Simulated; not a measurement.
# W_Al (−1) in a 54-atom cell of AlN (F-43m), part 2 of 2

One charge state (−1) of a substitutional impurity in AlN (F-43m), run in a cell of 54 host atoms with 1 Al taken out and 1 W put in.

Plane-wave PAW DFT, r2SCAN; relaxation and single points of a defect supercell at fixed charge in a uniform background.

So far: Starting point; Relaxing the atoms, r2SCAN.

## 3. Levels and charges at this geometry

Level of this step: plane-wave PAW DFT, r2SCAN; single point of a charged defect supercell on the structure relaxed with r2SCAN; PAW set soft_1.

The relaxed structure is kept and the sampling changed to a 2×2×2 shifted mesh. This run also reports how far each state near the gap is spread, and the spin density at the nuclei.

The sampling is now a 2×2×2 shifted mesh.

qm1_M2.point/input.yaml reads:

```yaml
crystal:
  checkpoint: "../qm1_M2.relax.run"
  host: checkpoint
total_charge: -1
basis:
  ecutwfc: 500
  xc_grid: 2
hamiltonian:
  xc: r2scan
  pseudopotentials: { kind: paw, paw: { folder: soft_1 } }
kpoints:
  mp_grid: { grid: [2, 2, 2], shift: [0.5, 0.5, 0.5] }
magnetization:
  spin_polarized: true
  initial_magnetization: 2
  spin_locking: { lock_magnetization: hard }
scf:
  occupations: { method: fermi_dirac, width: 0.01 }
  max_iter: 100
output:
  forces: true
  eigenvalues: true
  charged_corrections:
    epsilon: 4.64
    static_epsilon: 8.51
    defect_position: [0.333333, 0.666667, 0.666667]
  eigenstates: { localisation: true }
  populations: true
  efg: {}
checkpoint:
  read: "../qm1_M2.relax.run"
  write: "../qm1_M2.point.run"
  compress: false
  write_wavefunctions: false
  write_every: 100000
```

Run with:

```
> dft run input.yaml --threads 4 --pin off --max-ram 7536MiB --backend cpu --events-out ev --progress --plain --runs-dir out
```

Numbers of over 12 decimals in the logs are rounded to 6 here.

Log:

```text
[...]
crystal.checkpoint: the structure is that of <dir>, a `relax` run, at its step 9: its result, under r2scan at a charge of -1 e; 54 atoms read, 1 with a starting moment; crystal.structure_sha256 for this input is
W: output.efg is read without spin–orbit coupling, which moves field gradients at and beside such atoms by some per cent and up to a factor of two; PAW files take it under magnetization.noncollinear and magnetization.spin_orbit
[...]
Crystal: 54 atoms, lattice volume = 563.102 Å³
Basis set: ecut = 500 eV, 14331 PW (Γ), exchange–correlation on 144×144×144 points (8 copies of the dense FFT grid, shifted against one another)
Bands: 169, of which v1, the nominal top of the filled ones, is band 114 counted from 1 (113 counted from 0)
Symmetry: 1 space group operations
[...]
k-points: 4 of 8 (time reversal used)
[...]
Stability of the state it starts from, as read at its close in the collinear treatment: not read, because the mixer in use, unlike msr1, does not test its closes by its own steps (another_mixer); its run was given moments
Starting moments: Σ|m| = 2 μB on 1 of 54 sites; this step starts from the density that it was given
[...]
SCF iter  10: F=-34908.255581 eV  HF=-34908.255581 eV  |F-HF|=8.21e-9  |Δ(HF+E_count)|=   1.29e-7  Δρ=1.81e-6 (↑1.79e-6 ↓1.81e-6)  dr2=4.65e-8  dr2_τ=6.45e-10  dr2_m=8.95e-10  M=2.000 μB ∫|m|=3.008 μB  ethr=4.39e-11  ⟨swp⟩=10.5  Hψ=5274  notcnv=0
SCF 1 converged in 10 iterations: F = -34908.255581 eV  dr2 = 4.65e-8
[...]
this state was not tested for a lower state beside it, because the mixer in use, unlike msr1, does not test its closes by its own steps (another_mixer; see scf.mixing.algorithm and scf.lower_state_search)
SCF converged after 10 iterations
Magnetization: 2.0000 μB (115.0000 up, 113.0000 down)
Absolute magnetization: 3.0184 μB (∫|ρ↑−ρ↓|, with the PAW one-centre terms)
[...]
Per-site moments (μB) at R_I (Å): [(-0.0007068, 0.773186), (-4.851299031157285e-5, 0.780352), (-0.00022269, 0.779648), [... 51 left out ...]
Free energy (F): -34908.255581 eV
[...]
Internal energy: -34908.255581 eV  (E = F + TS)
E sigma→0 (E₀):  -34908.255581 eV
Fermi energy:    10.912311 (↑ 10.707183, ↓ 10.926979) eV
[...]
--- Forces (eV/Å), atoms counted from 1 ---
  atom   1  Al     0.03590753     0.03831060     0.06225217
  atom   2  N     -0.04946967    -0.02806087    -0.03981879
  [... 10 atoms left out ...]
  atom  13  Al     0.11336962     0.00972846    -0.02935544
  [... 4 atoms left out ...]
  atom  18  N     -0.02663039     0.20742480     0.00399936
  [... 6 atoms left out ...]
  atom  25  Al     0.01471657     0.06503348     0.02699392
  [... 4 atoms left out ...]
  atom  30  N     -0.15753714    -0.05908052    -0.08905986
  [... 3 atoms left out ...]
  atom  34  N     -0.10271009     0.20370088     0.00588548
  atom  35  W      0.13633525    -0.57543156    -0.06417439
  atom  36  N      0.05256053     0.05041269     0.08122925
  [... 10 atoms left out ...]
  atom  47  Al    -0.05300537     0.08772746    -0.07681214
  [... 3 atoms left out ...]
  atom  51  Al    -0.11333876    -0.03531463     0.13208199
  [... 1 atom left out ...]
  atom  53  Al     0.08608493     0.11861379     0.11266021
  [... 1 atom left out ...]
  max |Σ_I F_I| component: 7.92e-3 eV/Å
--- PAW observables at the nuclei: V_zz in 10²¹ V/m², potentials from the cell's mean, atoms counted from 1 ---
  [... 24 lines on atoms farther from the defect left out ...]
  atom  13  Al V_zz =    -1.268037   η = 0.4371   by run symmetry: allowed
            electrostatic potential = -1231.486770 V   contact ρ = 10107.923680 e/Å³   contact ρ_s (e/Å³): all electrons +0.076027, valence +0.073656
  [... 8 lines on atoms farther from the defect left out ...]
  atom  18  N  V_zz =    +1.004898   η = 0.7830   by run symmetry: allowed
[...]
atom  25  Al V_zz =    -0.641021   η = 0.9036   by run symmetry: allowed
[...]
atom  30  N  V_zz =    +1.121172   η = 0.3918   by run symmetry: allowed
[...]
atom  34  N  V_zz =    -0.906079   η = 0.7207   by run symmetry: allowed
[...]
atom  35  W  V_zz =   -15.305018   η = 0.5523   by run symmetry: allowed
[...]
atom  36  N  V_zz =    +1.105293   η = 0.4010   by run symmetry: allowed
[...]
atom  47  Al V_zz =    -0.619991   η = 0.9412   by run symmetry: allowed
[...]
atom  51  Al V_zz =    -0.400736   η = 0.9697   by run symmetry: allowed
[...]
atom  53  Al V_zz =    +0.606316   η = 0.8527   by run symmetry: allowed
[...]
--- Charged-cell corrections in eV (Makov–Payne, q = -1.000 e, ε = 4.640 of the electrons, 8.510 with the ions) ---
[...]
E_corr1          = +0.542727  (monopole, q²α_M/2εL)
  F Makov-Payne    = n/a  (the rows are of the electrons' constant alone; dft place-levels tells what screens the charge)
[...]
--- Band table (eV; the first three rows and the last of 8) ---
[...]
[... further k-points left out ...]
--- Löwdin populations: 54 sites ---
  site symbol       q [e]    m [muB]
     0     Al      1.8983    -0.0057
     1      N      6.0527    -0.0000
  [... 10 atoms left out ...]
    12     Al      1.9507    -0.0391
  [... 4 atoms left out ...]
    17      N      6.0243     0.1085
  [... 6 atoms left out ...]
    24     Al      1.9487    -0.0489
  [... 4 atoms left out ...]
    29      N      5.9279     0.0354
  [... 3 atoms left out ...]
    33      N      5.9660    -0.0125
    34      W     13.0308     1.6430
    35      N      5.9290     0.0362
  [... 10 atoms left out ...]
    46     Al      1.9660     0.0689
  [... 3 atoms left out ...]
    50     Al      1.9649     0.0528
  [... 1 atom left out ...]
    52     Al      1.9678     0.0708
  [... 1 atom left out ...]
  spilling = 0.008405 (of n_electrons = 228.000000)
```

Wall time 1.8 min (4 threads of Arm Neoverse V1, shared host); peak memory 3.1 GiB.

Under r2SCAN at a 2×2×2 shifted mesh the largest force component on this structure is 0.58 eV/Å, so it isn't at rest in these settings.

From eigenstates.tsv, first k-point; energies on the run's zero. The participation number counts the atoms that a state is spread over, of 54; bands count from 0.

```csv
spin,band,energy (eV),occupation,participation,largest share on,share
down,107,6.729,1.00,25.5,N54,0.09
down,108,6.811,1.00,28.2,N50,0.10
down,109,6.831,1.00,30.5,N50,0.07
down,110,7.003,1.00,21.4,N50,0.12
down,111,7.010,1.00,23.1,N50,0.12
down,112,10.531,1.00,7.1,W35,0.34
down,113,11.526,0.00,9.6,W35,0.29
down,114,11.687,0.00,9.8,W35,0.29
down,115,12.022,0.00,6.7,W35,0.37
down,116,12.112,0.00,4.6,W35,0.45
down,117,12.320,0.00,40.9,W35,0.08
up,109,6.809,1.00,28.6,N50,0.08
up,110,6.962,1.00,27.6,N50,0.08
up,111,6.989,1.00,22.2,N50,0.12
up,112,9.693,1.00,4.8,W35,0.42
up,113,10.035,1.00,3.0,W35,0.56
up,114,10.138,1.00,4.0,W35,0.48
up,115,11.437,0.00,7.3,W35,0.34
up,116,11.764,0.00,8.2,W35,0.31
up,117,12.272,0.00,47.6,Al27,0.04
up,118,12.471,0.00,46.6,W35,0.04
up,119,12.519,0.00,44.8,W35,0.05
```

Under r2SCAN at the first k-point of a 2×2×2 shifted mesh, the highest filled state is spin down, spread over 7 of 54 atoms, and the lowest empty one, 0.91 eV above it, is spin up, spread over 7 of 54 atoms.

Valence electrons by atom (Löwdin), nearest atoms first, with the excess over far atoms of the same element, which can also hold differences between inequivalent host sites (the log counts sites from 0):

```csv
atom,distance from the centre (Å),electrons,excess
W35,0.30,13.031,-
N18,1.99,6.024,-0.034
N34,2.00,5.966,-0.092
N30,2.10,5.928,-0.130
N36,2.10,5.929,-0.129
Al13,3.00,1.951,0.050
Al51,3.05,1.965,0.064
Al53,3.08,1.968,0.067
```

The largest moments in the atoms' spheres: W35 0.72, N18 0.07, N48 0.03, N36 0.03, N30 0.03, N46 0.03 μB.

Isotropic hyperfine couplings from the contact spin densities (Fermi contact term with core polarisation, no dipolar part), the largest:

```csv
atom,isotope,distance from the centre (Å),contact spin density (e/Å³),A (MHz)
W35,183W,0.30,4.17,58.2
Al25,27Al,3.09,0.156,13.4
Al31,27Al,3.09,0.150,12.9
Al23,27Al,3.14,0.147,12.7
Al29,27Al,3.13,0.143,12.4
N18,14N,1.99,0.391,9.4
N48,14N,3.68,0.369,8.8
Al17,27Al,3.10,0.0844,7.3
Al21,27Al,3.13,0.0818,7.1
Al33,27Al,3.12,0.0814,7.0
```

From the caveats of place-levels on the r2SCAN run of this state at a 2×2×2 shifted mesh, each cut to its opening words:

- charge −1 (2 μB): it parts from the run at its places by a charge that spreads by about 1.4 Å along one vector (1.3 Å or more is wide), by its potential at epsilon 4.64, taken [...]
- charge −1 (2 μB): its alignment with the host at atomic sites is doubtful: the mean over the far sites moves by +0.1558 eV from their farther parts to their nearer, more than [...]
- charge −1 (2 μB): flagged: stability check not made

## 4. What came out

| Item | Value |
| --- | --- |
| charge | −1 |
| total moment | 2.00 μB, locked in the input |
| energy over the lowest state of this charge, uncorrected | 0.10 eV |
| energy gained in the first finished relaxation of this state as set up | 3.21 eV, from the randomly displaced start |
| largest displacement from the ideal sites | 0.29 Å |
| neighbours of W35 | N 1.98, N 1.98, N 2.06, N 2.26, Al 2.83, Al 2.83 Å |
| move of W35 off its site | 0.29 Å |
| highest filled state at the first k-point | spin down, spread over 7 of 54 atoms |
| lowest empty state at the first k-point | 0.91 eV above it, spin up, spread over 7 of 54 atoms |

**Reading.** At charge −1 the cell relaxes by 3.21 eV from its start (a figure that depends in part on that start) in its first finished relaxation; after the last one (r2SCAN) atoms stand up to 0.29 Å from the ideal sites; at the first k-point the highest filled state is spread over 7 of 54 atoms and the lowest empty one lies 0.91 eV above it. place-levels (r2SCAN) holds charge −1 at 4 μB (lowest), 2 μB (0.10 eV over the lowest) and 0 μB (0.41 eV over the lowest), and puts (0/−1) at 4.00 eV above the valence top, with a gap of 3.92 eV. Another run of this charge, with another spin or start, lies 0.10 eV lower under r2SCAN at a 2×2×2 shifted mesh, a margin that sampling or further relaxation can turn. The energy fell by 3.207 eV from the randomly displaced start; against the sites as typed, W35 ends farthest off, by 0.29 Å, once the mean shift is taken out. What this leaves open: r2SCAN makes the gap too small and tends to spread out bound carriers; spin–orbit coupling, which can matter with heavy atoms, is left out; force components of up to 0.58 eV/Å remain in a run at the final settings.

[Logs are printed without paths, hosts, clocks, repeated set-up lines and the standing remarks that a program may print on its own settings, such as how far it seeks lower states.]

[Hosts, paths, dates, database ids (printed as entryN), source tags and the programs' standing remarks are cut or masked in the printed files.]

[A defect's name tells the site on which it was built; relaxed atoms can leave that site.]

[For some hosts the program warned that the k-mesh of the response run may be too coarse for force constants and the static dielectric constant; such warnings are not shown here.]
